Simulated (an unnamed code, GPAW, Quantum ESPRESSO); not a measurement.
# Bands by layer and vacuum level of the (010) face of P (16-atom slab), part 8 of 9

Aim: the bands that angle-resolved photoemission would see on the (010) face of P (16-atom slab), and the vacuum level.

What experiments report for this system:
- Relaxation, buckling: height difference between P1 and P2 top surface atoms: 0.05 Å (photoelectron diffraction; cleaved commercial single crystal in vacuum; uncertainty equals the value, consistent with zero; only subtle R-factor improvement, several local minima). “Surface Structure Determination of Black Phosphorus Using Photoelectron Diffraction”, 2015, arxiv:1511.02668.

unnamed code, Quantum ESPRESSO 7.5 and GPAW 26.7.0; DFT, PBEsol, plane-wave PAW, default files, scalar-relativistic (the session's first sound run).

So far, work function, upper face (eV): step 3 (relaxing the atoms, PBEsol) 4.46; step 4 (bands by layer, PBEsol) 4.42; step 6 (Quantum ESPRESSO: planar potential) 4.42; step 9 (the same cell in GPAW, PBEsol, GPAW) 4.42.

## (10) GPAW with atomic orbitals

This step: DFT, PBEsol, PAW datasets of GPAW, numerical atomic orbitals (LCAO), scalar-relativistic (GPAW 26.7.0).

An atomic-orbital basis pays off in large cells; this run shows what it costs in accuracy.

The input, run.py:

```python
import json
import numpy as np
from ase import Atoms
from ase.parallel import paropen
from gpaw import GPAW, PW, FermiDirac, Mixer, MixerDif, setup_paths

setup_paths.insert(0, '.')
atoms = Atoms(['P', 'P', 'P', 'P', 'P', 'P', 'P', 'P', 'P', 'P', 'P', 'P', 'P', 'P', 'P', 'P'],
              cell=[[3.3164, 0.0, 0.0], [0.0, 4.3793, 0.0], [0.0, 0.0, 30.856768]],
              scaled_positions=[[1.0, 0.919074, 0.786055], [0.5, 0.580926, 0.786055], [0.5, 0.41989, 0.716996], [1.0, 0.08011, 0.716996], [0.5, 0.919864, 0.619653], [1.0, 0.580136, 0.619653], [1.0, 0.41932, 0.550414], [0.5, 0.08068, 0.550414], [1.0, 0.91932, 0.449586], [0.5, 0.58068, 0.449586], [0.5, 0.419864, 0.380347], [1.0, 0.080136, 0.380347], [0.5, 0.91989, 0.283004], [1.0, 0.58011, 0.283004], [1.0, 0.419074, 0.213945], [0.5, 0.080926, 0.213945]],
              pbc=(True, True, True))
params = dict(mode='lcao',
              xc='PBEsol',
              kpts={'size': (8, 6, 1), 'gamma': True},
              occupations=FermiDirac(0.02),
              nbands=-17,
              maxiter=200,
              txt='gs.txt',
              basis='dzp',
              h=0.2,
              mixer=Mixer(0.05, 8, 80))
atoms.calc = calc = GPAW(**params)
atoms.get_potential_energy()
ef = calc.get_fermi_level()
nk, ns = len(calc.get_ibz_k_points()), calc.get_number_of_spins()
out = dict(free=atoms.get_potential_energy(force_consistent=True), ef=ef, nel=calc.get_number_of_electrons(), cell=atoms.cell[:], frac=atoms.get_scaled_positions(wrap=False),
           eig=[[calc.get_eigenvalues(k, s) for k in range(nk)] for s in range(ns)], forces=atoms.get_forces(apply_constraint=False))
out['v'] = calc.get_electrostatic_potential().mean(axis=(0, 1))
out['site_potential'] = calc.get_atomic_electrostatic_potentials()
dos = calc.dos(shift_fermi_level=False)
e = ef + np.arange(-30, 12, 0.05)
out['e'], out['dos'] = e - ef, dos.raw_dos(e, width=0.12)
kpts = [[0.5, 0.0, 0.0], [0.45, 0.0, 0.0], [0.4, 0.0, 0.0], [0.35, 0.0, 0.0], ..., [0.5, 0.0625, 0.0]]  # list cut here
bands = calc.fixed_density(kpts=kpts, symmetry='off', txt='bands.txt')
out['band_e'] = [[bands.get_eigenvalues(k, s) for k in range(len(kpts))] for s in range(ns)]
bands.write('bands.gpw', mode='all')
with paropen('out.json', 'w') as f:
    json.dump(out, f, default=lambda a: a.tolist())
```

Launch:

```sh
gpaw-setup -f PBEsol P > setup.log
OMP_NUM_THREADS=1 mpirun -n 8 gpaw python run.py > run.log
```

Numbers of over 12 decimals in the logs are rounded to 6 here.

Log:

```text
__  _  _
 | _ |_)|_||  |
 |__||  | ||/\| - 26.7.0

units:  Angstrom and eV
cores:  8
OpenMP: True

Versions:

Paths:

Git-hashes:

OMP_NUM_THREADS: 1

Environment variables:
  GPAW_CPUPY:          False
  GPAW_DEBUG:          False
  GPAW_MPI_BACKEND:    cgpaw
  GPAW_MPI_OPTIONS:    None
  GPAW_NO_C_EXTENSION: False
  GPAW_NO_GPU_MPI:     False
  GPAW_TRACE:          False
  GPAW_USE_GPUS:       False

Input parameters:
  mode=LCAO(),
  basis={'default': 'dzp'},
  h=0.2,
  kpts=MonkhorstPack(size=(8, 6, 1), gamma=True),
  maxiter=200,
  mixer=Pulay(name='pulay', nmaxold=8, beta=0.05, weight=80, sigma=0.015, g_ss=None),
  nbands=-17,
  occupations=Occupations(name='fermi-dirac', width=0.02, fixmagmom=False),
  xc=XC(name='PBEsol')
    .-------.
   /|       |
  / |       |
 *  |       |
 |  |       |
 |  |       |
 |  |       |
 |  |       |
 |  P       |
 |  |  P    |
 |  |       |
 |  |       |
 |  | P     |
 |  |       |
 P  |       |
 |  |   P   |
 | P|       |
 |  |       |
 |  |       |
 |P |       |
 |  |P      |
 |  P       |
 |  |  P    |
 |  |       |
 |  |       |
 |  | P     |
 P  |       |
 |  |   P   |
 |  |       |
 | P|       |
 |  |       |
 |  |       |
 |P |       |
 |  |P      |
 |  |       |
 |  |       |
[...]
|  .-------.
 | /       /
 |/       /
 *-------*

Atoms  # Å, Bohr magnetons
|    | symbol |        x |        y |         z |    initial magnetic moments |
|----|--------|----------|----------|-----------|-----------------------------|
|  0 |      P | 3.316400 | 4.024901 | 24.255117 | ( 0.0000,  0.0000,  0.0000) |
|  1 |      P | 1.658200 | 2.544049 | 24.255117 | ( 0.0000,  0.0000,  0.0000) |
|  2 |      P | 1.658200 | 1.838824 | 22.124179 | ( 0.0000,  0.0000,  0.0000) |
|  3 |      P | 3.316400 | 0.350826 | 22.124179 | ( 0.0000,  0.0000,  0.0000) |
|  4 |      P | 1.658200 | 4.028360 | 19.120489 | ( 0.0000,  0.0000,  0.0000) |
|  5 |      P | 3.316400 | 2.540590 | 19.120489 | ( 0.0000,  0.0000,  0.0000) |
|  6 |      P | 3.316400 | 1.836328 | 16.983997 | ( 0.0000,  0.0000,  0.0000) |
|  7 |      P | 1.658200 | 0.353322 | 16.983997 | ( 0.0000,  0.0000,  0.0000) |
|  8 |      P | 3.316400 | 4.025978 | 13.872771 | ( 0.0000,  0.0000,  0.0000) |
|  9 |      P | 1.658200 | 2.542972 | 13.872771 | ( 0.0000,  0.0000,  0.0000) |
| 10 |      P | 1.658200 | 1.838710 | 11.736279 | ( 0.0000,  0.0000,  0.0000) |
| 11 |      P | 3.316400 | 0.350940 | 11.736279 | ( 0.0000,  0.0000,  0.0000) |
| 12 |      P | 1.658200 | 4.028474 |  8.732589 | ( 0.0000,  0.0000,  0.0000) |
| 13 |      P | 3.316400 | 2.540476 |  8.732589 | ( 0.0000,  0.0000,  0.0000) |
| 14 |      P | 3.316400 | 1.835251 |  6.601651 | ( 0.0000,  0.0000,  0.0000) |
| 15 |      P | 1.658200 | 0.354399 |  6.601651 | ( 0.0000,  0.0000,  0.0000) |

Unit cell  # Å
| periodic |        x |        y |         z |   lengths |    angles |
|----------|----------|----------|-----------|-----------|-----------|
|      yes | 3.316400 | 0.000000 |  0.000000 |  3.316400 | 90.000000 |
|      yes | 0.000000 | 4.379300 |  0.000000 |  4.379300 | 90.000000 |
|      yes | 0.000000 | 0.000000 | 30.856768 | 30.856768 | 90.000000 |

Number of symmetries: 2
Symmetry operations  # r_c * U_cc + t_c -> r_c
|   | kind |            matrix            |
|---|------|------------------------------|
| 0 |  E   |  1, 0, 0,  0, 1, 0,  0, 0, 1 |
| 1 |  σ   | -1, 0, 0,  0, 1, 0,  0, 0, 1 |

BZ-sampling:
  Number of BZ points: 48
  Number of IBZ points: 20

  Monkhorst-Pack size: [8, 6, 1]
  Monkhorst-Pack shift: [0.0625, 0.083333, 0.0]

K-points  # in reciprocal-cell coordinates
|     |                                coordinates |     weight |
|-----|--------------------------------------------|------------|
|   0 | (  0.00000000,   0.00000000,   0.00000000) | 0.02083333 |
|   1 | (  0.00000000,   0.16666667,   0.00000000) | 0.04166667 |
|   2 | (  0.00000000,   0.33333333,   0.00000000) | 0.04166667 |
|   3 | (  0.00000000,   0.50000000,   0.00000000) | 0.02083333 |
|   4 | (  0.12500000,   0.00000000,   0.00000000) | 0.04166667 |
|   5 | (  0.12500000,   0.16666667,   0.00000000) | 0.08333333 |
|   6 | (  0.12500000,   0.33333333,   0.00000000) | 0.08333333 |
|   7 | (  0.12500000,   0.50000000,   0.00000000) | 0.04166667 |
|   8 | (  0.25000000,   0.00000000,   0.00000000) | 0.04166667 |
|   9 | (  0.25000000,   0.16666667,   0.00000000) | 0.08333333 |
| ... |                                            |            |
|  19 | (  0.50000000,   0.50000000,   0.00000000) | 0.02083333 |

basis functions: 208
Spin-components: 1 (collinear spins)
Bands:           57
Projectors:      80
Spin-degeneracy: 2
Datatype:        <class 'complex'>

  Storage: CPU
  Wave functions: 3_793_920 bytes (474_240 per core)

Parallelization:
  kpt:    4
  domain: 2
  band:   1

Density:
  Valence electrons: 80.0
  Components: 1
  Grid points: [ 16  20 156]
  Charge: 0.0  # |e|

Potential:
  Grid points: [ 16  20 156]

species:
  P:
    name:    Phosphorus
    Z:       15.0
    valence: 5
    core:    10
    charge:  0.0  # [|e|]
    compensation charges:
      type: gauss
      rc: 0.30  # [Å]
      lmax: 2
    cutoffs:
      filter: 1.69  # [Å]
      core: 1.81  # [Å]
    projectors
    | kind |    occ | energy [eV] | rcut [Å] |
    |------|--------|-------------|----------|
    |   3s |  2.000 |     -13.916 |    0.953 |
    |   3p |  3.000 |      -5.479 |    0.953 |
    |    s |        |      13.296 |    0.953 |
    |    p |        |      21.732 |    0.953 |
    |    d |        |       0.000 |    0.953 |

    LCAO basis set for P:
      Name: dzp
      File: P.dzp.basis.gz
      Number of radial functions: 5
      Number of spherical harmonics: 13
        l=0, rc=6.0938 Bohr: 3s-sz confined orbital
        l=1, rc=7.7031 Bohr: 3p-sz confined orbital
        l=0, rc=3.4375 Bohr: 3s-dz split-valence wave
        l=1, rc=4.4688 Bohr: 3p-dz split-valence wave
        l=2, rc=7.7031 Bohr: d-type Gaussian polarization
      Number of RI-basis functions 0

Reference energy: -148590.267886  # eV

eigensolver:
  <gpaw.new.lcao.eigensolver.LCAOEigensolver object at 0x5fec27960260>
density mixing:
  Pulay-Mixer
  Linear mixing parameters: 0.05
  Old densities: 8
  Fourier metric: weight=80, sigma=0.015

occupation numbers:
  Fermi-Dirac:
    width: 0.0200  # eV

FastPoissonSolver using
    Stencil: 6*3+1=19 point O(h^6) finite-difference Laplacian
    FFT axes: [np.int64(0), np.int64(1), np.int64(2)]
    FST axes: []

xc functional:
  name: PBEsol with 2 nearest neighbor stencil
interpolation: tri-quintic # 5. degree polynomial

[...]
| 10 |      P | 1.658200 | 1.838710 | 11.736279 | ( 0.0000,  0.0000,  0.0000) |
| 11 |      P | 3.316400 | 0.350940 | 11.736279 | ( 0.0000,  0.0000,  0.0000) |
| 12 |      P | 1.658200 | 4.028474 |  8.732589 | ( 0.0000,  0.0000,  0.0000) |
| 13 |      P | 3.316400 | 2.540476 |  8.732589 | ( 0.0000,  0.0000,  0.0000) |
| 14 |      P | 3.316400 | 1.835251 |  6.601651 | ( 0.0000,  0.0000,  0.0000) |
| 15 |      P | 1.658200 | 0.354399 |  6.601651 | ( 0.0000,  0.0000,  0.0000) |

Unit cell  # Å
| periodic |        x |        y |         z |   lengths |    angles |
|----------|----------|----------|-----------|-----------|-----------|
|      yes | 3.316400 | 0.000000 |  0.000000 |  3.316400 | 90.000000 |
|      yes | 0.000000 | 4.379300 |  0.000000 |  4.379300 | 90.000000 |
|      yes | 0.000000 | 0.000000 | 30.856768 | 30.856768 | 90.000000 |

Number of symmetries: 2
Symmetry operations  # r_c * U_cc + t_c -> r_c
|   | kind |            matrix            |
|---|------|------------------------------|
| 0 |  E   |  1, 0, 0,  0, 1, 0,  0, 0, 1 |
| 1 |  σ   | -1, 0, 0,  0, 1, 0,  0, 0, 1 |

BZ-sampling:
  Number of BZ points: 48
  Number of IBZ points: 20

  Monkhorst-Pack size: [8, 6, 1]
  Monkhorst-Pack shift: [0.0625, 0.083333, 0.0]

K-points  # in reciprocal-cell coordinates
|     |                                coordinates |     weight |
|-----|--------------------------------------------|------------|
|   0 | (  0.00000000,   0.00000000,   0.00000000) | 0.02083333 |
|   1 | (  0.00000000,   0.16666667,   0.00000000) | 0.04166667 |
|   2 | (  0.00000000,   0.33333333,   0.00000000) | 0.04166667 |
|   3 | (  0.00000000,   0.50000000,   0.00000000) | 0.02083333 |
|   4 | (  0.12500000,   0.00000000,   0.00000000) | 0.04166667 |
|   5 | (  0.12500000,   0.16666667,   0.00000000) | 0.08333333 |
|   6 | (  0.12500000,   0.33333333,   0.00000000) | 0.08333333 |
|   7 | (  0.12500000,   0.50000000,   0.00000000) | 0.04166667 |
|   8 | (  0.25000000,   0.00000000,   0.00000000) | 0.04166667 |
|   9 | (  0.25000000,   0.16666667,   0.00000000) | 0.08333333 |
| ... |                                            |            |
|  19 | (  0.50000000,   0.50000000,   0.00000000) | 0.02083333 |

basis functions: 208
Spin-components: 1 (collinear spins)
Bands:           57
Projectors:      80
Spin-degeneracy: 2
Datatype:        <class 'complex'>

  Storage: CPU
  Wave functions: 3_793_920 bytes (474_240 per core)

Parallelization:
  kpt:    4
  domain: 2
  band:   1

Density:
  Valence electrons: 80.0
  Components: 1
  Grid points: [ 16  20 156]
  Charge: 0.0  # |e|

Potential:
  Grid points: [ 16  20 156]

species:
  P:
    name:    Phosphorus
    Z:       15.0
    valence: 5
    core:    10
    charge:  0.0  # [|e|]
    compensation charges:
      type: gauss
      rc: 0.30  # [Å]
      lmax: 2
    cutoffs:
      filter: 1.69  # [Å]
      core: 1.81  # [Å]
    projectors
    | kind |    occ | energy [eV] | rcut [Å] |
    |------|--------|-------------|----------|
    |   3s |  2.000 |     -13.916 |    0.953 |
    |   3p |  3.000 |      -5.479 |    0.953 |
    |    s |        |      13.296 |    0.953 |
    |    p |        |      21.732 |    0.953 |
    |    d |        |       0.000 |    0.953 |

    LCAO basis set for P:
      Name: dzp
      File: P.dzp.basis.gz
      Number of radial functions: 5
      Number of spherical harmonics: 13
        l=0, rc=6.0938 Bohr: 3s-sz confined orbital
        l=1, rc=7.7031 Bohr: 3p-sz confined orbital
        l=0, rc=3.4375 Bohr: 3s-dz split-valence wave
        l=1, rc=4.4688 Bohr: 3p-dz split-valence wave
        l=2, rc=7.7031 Bohr: d-type Gaussian polarization
      Number of RI-basis functions 0

Reference energy: -148590.267886  # eV

eigensolver:
  <gpaw.new.lcao.eigensolver.LCAOEigensolver object at 0x5fec27a71280>
density mixing:
  Pulay-Mixer
  Linear mixing parameters: 0.05
  Old densities: 8
  Fourier metric: weight=80, sigma=0.015

occupation numbers:
  Fermi-Dirac:
    width: 0.0200  # eV

FastPoissonSolver using
    Stencil: 6*3+1=19 point O(h^6) finite-difference Laplacian
    FFT axes: [np.int64(0), np.int64(1), np.int64(2)]
    FST axes: []

xc functional:
  name: PBEsol with 2 nearest neighbor stencil
interpolation: tri-quintic # 5. degree polynomial

convergence criteria:
- Maximum [total energy] change in last 3 cyles: 0.0005 eV / valence electron
- Maximum integral of absolute [dens]ity change: 0.0001 electrons / valence electron
- Maximum integral of absolute [eigenst]ate change: 4e-08 eV^2 / valence electron
maximum number of iterations: 200

SCF iterations
|iter     |      energy | eigst |  dens |
|---------|-------------|-------|-------|
|iter:   1|  -89.245584 |      c|       |
|iter:   2|  -89.162717 |      c| -1.04 |
|iter:   3|  -88.811745 |      c| -1.07 |
|iter:   4|  -88.761855 |      c| -1.47 |
|iter:   5|  -88.749097 |      c| -1.71 |
|iter:   6|  -88.724776c|      c| -2.20 |
|iter:   7|  -88.723147c|      c| -2.47 |
|iter:   8|  -88.722102c|      c| -2.66 |
|iter:   9|  -88.721988c|      c| -3.11 |
|iter:  10|  -88.721949c|      c| -3.26 |
|iter:  11|  -88.721948c|      c| -3.94 |
|iter:  12|  -88.721948c|      c| -4.12c|

Converged in 12 steps
Energy contributions relative to reference atoms: (reference = -148590.267886)

Energy contributions:
  Kinetic:          82.706822
  Coulomb:         -77.117217
  Zero:             -0.449321
  External:          0.000000
  Xc:              -93.861328
  Entropy:          -0.001806
  Spinorbit:         0.000000
  ----------------------------
  Free energy:     -88.722851
  Extrapolated:    -88.721948

dipole moment: (-71.963555, -0.000000, -0.000000)  # |e|*Ang

Fermi level: 3.238
Eigenvalues  # (at kpt = [0.000, 0.000, 0.000])
| band index |      eig [eV] | occ [0-2] |
|------------|---------------|-----------|
|          0 |       -12.859 |     2.000 |
|        ... |               |           |
|         31 |         0.589 |     2.000 |
|         32 |         0.722 |     2.000 |
|         33 |         0.734 |     2.000 |
|         34 |         0.781 |     2.000 |
|         35 |         1.237 |     2.000 |
|         36 |         1.832 |     2.000 |
|         37 |         2.261 |     2.000 |
|         38 |         2.877 |     2.000 |
|         39 |         3.242 |     0.901 |
|         40 |         3.282 |     0.198 |
|         41 |         3.697 |     0.000 |
|         42 |         3.848 |     0.000 |
|         43 |         3.964 |     0.000 |
|         44 |         3.991 |     0.000 |
|         45 |         4.038 |     0.000 |
|         46 |         4.167 |     0.000 |
|        ... |               |           |
|         56 |         8.504 |     0.000 |

No gap
No difference between direct/indirect transitions

Forces  # eV/Ang
|       x |        y |        z |
|---------|----------|----------|
| 0.00000 |  0.22970 |  0.24582 |  # P    0
| 0.00000 | -0.22970 |  0.24582 |  # P    1
| 0.00000 |  0.26848 | -0.29959 |  # P    2
| 0.00000 | -0.26848 | -0.29959 |  # P    3
| 0.00000 |  0.25343 |  0.30412 |  # P    4
| 0.00000 | -0.25343 |  0.30412 |  # P    5
| 0.00000 |  0.30774 | -0.33037 |  # P    6
| 0.00000 | -0.30774 | -0.33037 |  # P    7
| 0.00000 |  0.30774 |  0.33037 |  # P    8
| 0.00000 | -0.30774 |  0.33037 |  # P    9
| 0.00000 |  0.25343 | -0.30412 |  # P   10
| 0.00000 | -0.25343 | -0.30412 |  # P   11
| 0.00000 |  0.26848 |  0.29959 |  # P   12
| 0.00000 | -0.26848 |  0.29959 |  # P   13
| 0.00000 |  0.22970 | -0.24582 |  # P   14
| 0.00000 | -0.22970 | -0.24582 |  # P   15


Max RSS: 306.270  # MiB
```

Numbers from this step:

- free energy: -88.7229 eV
- Fermi energy: 3.238 eV
- work function, upper face: 4.248 eV
- work function, lower face: 4.248 eV
- DOS at the Fermi level: 1.048 states/eV/cell

A(k,E), total over k along the path and E. Zero: Fermi level.

Values in eV⁻¹, 12 rows by 16 columns, each cell a mean:
```
 1.5  3.7  3.6  4.9  4.8  4.1  5.4  7.0  7.1  5.9  6.2  4.4  3.3  6.9  5.7  1.4
 4.0  6.0  3.4  4.4  3.7  6.1  6.1  5.4  7.0  5.5  3.4  4.0  5.0  5.7  3.8  4.8
10.0  4.4  4.0  3.6  5.9  5.3  4.4  3.6  1.7  0.7  0.6  0.5  0.6  1.5  5.6  8.7
 2.1  3.2  2.3  2.8  3.3  1.6  1.0  0.9  0.6  0.5  0.3  0.3  0.3  0.4  1.6  2.4
 0.6  1.2  3.1  2.5  2.3  2.7  3.9  3.4  3.6  2.2  0.8  0.6  0.6  0.6  0.7  0.7
 2.0  4.2  2.9  2.1  2.8  4.6  2.8  3.9  4.8  5.6  4.1  4.4  5.5  4.9  4.1  2.1
 7.3  4.8  3.0  4.3  5.8  4.8  5.9  6.1  3.4  3.2  4.5  3.3  2.3  3.0  4.1  6.8
 6.8  4.7  3.6  2.8  1.8  2.5  6.7  7.7  7.2  3.5  4.5  1.5  0.5  0.9  3.9  7.2
 1.5  2.9  3.5  4.1  5.6  6.2  3.6  2.9  5.5  4.4  3.1  4.3  1.5  4.6  4.6  1.5
 6.4  4.5  4.8  7.6  5.6  4.0  2.1  1.1  0.8  4.7  1.0  4.0  9.0  6.3  5.1  6.6
 1.3  3.6  6.3  3.5  2.8  1.5  0.5  0.2  0.2  1.7  5.6  5.6  5.5  5.0  3.2  1.2
 0.3  1.1  2.1  1.5  1.9  3.0  1.1  0.1  0.1  0.3  2.0  1.8  0.6  0.5  0.4  0.3
```
Columns: k along the path (Å⁻¹) from 0 to 3.33; rows upwards: E (eV) from -7.7 to 3.00.

(Part 8 of 9 ends here.)

[Logs are printed without paths, hosts, clocks, repeated set-up lines and the standing remarks that a program may print on its own settings, such as how far it seeks lower states.]

[Hosts, paths, dates, database ids (printed as entryN), source tags and the programs' standing remarks are cut or masked in the printed files.]

[Maps of the electrostatic potential energy from the unnamed code leave out the sawtooth potential of an applied field or a dipole correction, so their vacuum need not be flat; work functions include it.]
